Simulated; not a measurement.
# Magnetic state of LaCoPO from several starts

A self-consistent run ends on one state, which hangs on the start. Several orders of LaCoPO are therefore started and their energies compared.

Calculated with an electronic-structure code; PBE; plane-wave spin-polarised DFT, collinear, PAW, self-consistent single point; PAW set soft_1.

The experiments to compare with:

For LaCoPO, 1111-type tetragonal (powder; value independent of pressure up to 10 kbar, 5 K), “Common effect of chemical and external pressures on the magnetic properties of RECoPO (RE = La, Pr)” (2012, arxiv:1212.5087) gives, by SQUID dc magnetization: moment (ordered moment per Co) 0.3 ± 0.02 μB [estimated from powder magnetization curves in applied field; weakly itinerant …].

This is a report of a sequence of runs, with most program output left out.

In doubt: warnings of the run leave room for a lower electronic state (step 3), so energies may not be the lowest and differences between runs may mislead.

## (1) The starting structure

It takes space group P4/nmm (No. 129, tetragonal). Conventional cell: a = 3.991 Å, b = 3.991 Å, c = 8.265 Å, α = 90.00°, β = 90.00°, γ = 90.00°. Nearest to La lie 4 O at 2.36 Å. Co has 4 P at 2.22 Å nearest. Nearest to P lie 4 Co at 2.22 Å. Nearest to O lie 4 La at 2.36 Å. Farther neighbours and most contacts between anions are not listed.

Structure file:

```cif
data_structure
_symmetry_space_group_name_H-M 'P4/nmm:1'
_symmetry_Int_Tables_number 129
_cell_length_a 3.9913
_cell_length_b 3.9913
_cell_length_c 8.2649
_cell_angle_alpha 90.000
_cell_angle_beta 90.000
_cell_angle_gamma 90.000
_cell_volume 131.66
loop_
_atom_site_label
_atom_site_type_symbol
_atom_site_symmetry_multiplicity
_atom_site_Wyckoff_symbol
_atom_site_fract_x
_atom_site_fract_y
_atom_site_fract_z
_atom_site_occupancy
La1 La 2 c 0.00000 0.50000 0.84687 1
Co1 Co 2 b 0.50000 0.50000 0.50000 1
P1 P 2 c 0.50000 0.00000 0.61837 1
O1 O 2 a 0.00000 0.00000 0.00000 1
```

## (2) Run 1 (ferro ++)

The first start has every moment pointing the same way.

The input, input.yaml:

```yaml
crystal:
  lattice:
    - [3.991256, 0.0, 0.0]
    - [0.0, 3.991256, 0.0]
    - [0.0, 0.0, 8.264926]
  atoms:
    - { symbol: La, position: [0.0, 0.5, 0.846868] }
    - { symbol: La, position: [0.5, 0.0, 0.153132] }
    - { symbol: Co, position: [0.5, 0.5, 0.5], spin: 2.0 }
    - { symbol: Co, position: [0.0, 0.0, 0.5], spin: 2.0 }
    - { symbol: P, position: [0.5, 0.0, 0.618369] }
    - { symbol: P, position: [0.0, 0.5, 0.381631] }
    - { symbol: O, position: [0.0, 0.0, 0.0] }
    - { symbol: O, position: [0.5, 0.5, 0.0] }
magnetization:
  spin_polarized: true
kpoints:
  mp_grid: { grid: [8, 8, 4] }
hamiltonian:
  xc: pbe
  pseudopotentials: { kind: paw, paw: { folder: soft_1 } }
scf:
  occupations: { method: fermi_dirac, width: 0.05 }
  lower_state_search: "off"
checkpoint:
  write: ground.run
  compress: false
  write_wavefunctions: false
  write_every: 100000
```

Command:

```console
$ dft run input.yaml --threads 4 --pin off --max-ram 15360MiB --backend cpu --events-out ev --progress --plain --runs-dir out
```

Wall time 8.4 s (4 threads of Intel Xeon 6975P-C (Granite Rapids), shared host); peak memory 0.82 GiB.

Site moment by atom:

```csv
atom,site moment (μB)
La1,0.001
La2,0.001
Co3,0.600
Co4,0.600
P5,0.005
P6,0.005
O7,0.000
O8,0.000
```

The run ends ferromagnetic, with moments up to 0.600 μB.

## (3) Start 2: antiferro +−

Now an order with opposed moments, at the same cutoff and smearing.

Edit input.yaml of step 2 so:

```diff
@@ -9,3 +9,3 @@
     - { symbol: Co, position: [0.5, 0.5, 0.5], spin: 2.0 }
-    - { symbol: Co, position: [0.0, 0.0, 0.5], spin: 2.0 }
+    - { symbol: Co, position: [0.0, 0.0, 0.5], spin: -2.0 }
     - { symbol: P, position: [0.5, 0.0, 0.618369] }
```

Elapsed: 20 s, on 4 threads; peak memory 0.76 GiB; 79 s of CPU time.

The site moment vanishes on all atoms.

The run ends non-magnetic by the rule used here (no moment over 0.15 μB; the largest is 0.000), 5.30 meV an atom above the first run in free energy.

## (4) The states side by side

Lowest of the starts tried; no proof of the ground state; «order kept» is no where a typed moment turned over or fell under 0.15 μB. Ranking, by row:

```csv
typed order,final state,order kept,energy over the lowest (meV an atom),energy (meV a magnetic atom),largest moment (μB),net moment (μB a cell),atoms
ferro ++,ferromagnetic,yes,0,0,0.6,1.231,8
antiferro +-,non-magnetic,no,5.299,21.2,0,0,8
```

## (5) Outcome

```yaml
lowest_state_found: ferromagnetic (typed ferro ++)
largest_site_moment_in_that_state: 0.600 μB
net_moment_a_cell_in_that_state: 1.23 μB
next_state: non-magnetic, 21.2 meV a magnetic atom higher
```

**Reading.** Of the runs that finished, the ferromagnetic state from the start «ferro ++» lies lowest, with moments up to 0.600 μB, 21 meV a magnetic atom below the next, a non-magnetic state. That difference is the free energy gained by forming the moments at this smearing; at zero width it is larger. 1 of 2 starts lost or turned typed moments, so their energies belong to the state reached, not the one typed. A coupling run on the lowest state with moments reads a negative rotation (-0.013 meV a cell at q = (0.00, 0.00, -0.50) of its cell, a point of a coarse mesh), so another order, collinear or not, may lie lower; for orders in the ranking the self-consistent energies outweigh this reading. These are free energies at a smearing of 0.05 eV; extrapolated to zero width the step to the next state is 25.2 meV a magnetic atom.

**Limits.** Only free energies at a smearing of 0.05 eV are compared; with states at the Fermi level the differences shift at zero width. Only 2 distinct collinear end states were compared; further patterns, canted and longer-period orders are not in the ranking. Computed site moments are spin alone, and a bulk measurement is set against the net moment of the parallel state; measured ones hold the orbital part as well. The cell is a computed entry of a database, at its computed volume; whether it is the phase that this substance takes at low temperature was not checked, so the results belong to this structure alone. The program's own search for lower states was off in the run that this rests on. This state has no gap, for one spin at least. Whether the real crystal is a metal was not checked: correlation or a distortion that this level or cell lacks can open a gap in such compounds.

Comparison with the measured values:

```
                                     quantity  measured              PBE
moment (net of the parallel state, a Co) (μB)       0.3  0.62 (+105.2 %)
```

Measured values from arxiv:1212.5087 (2012).

How well it matches: The moment is off by +105.2 %. No cell relaxation is part of this session.

[Logs and program files are shortened in this print: banners, set-up blocks, solver, clock and traceback lines can be left out without a mark of their own.]

[Logs are printed without paths, hosts, clocks, repeated set-up lines and the standing remarks that a program may print on its own settings, such as how far it seeks lower states.]

[Hosts, paths, dates, database ids (printed as entryN), source tags and the programs' standing remarks are cut or masked in the printed files.]

[Where a cell is said to come from a database of computed structures, the database is the Materials Project.]
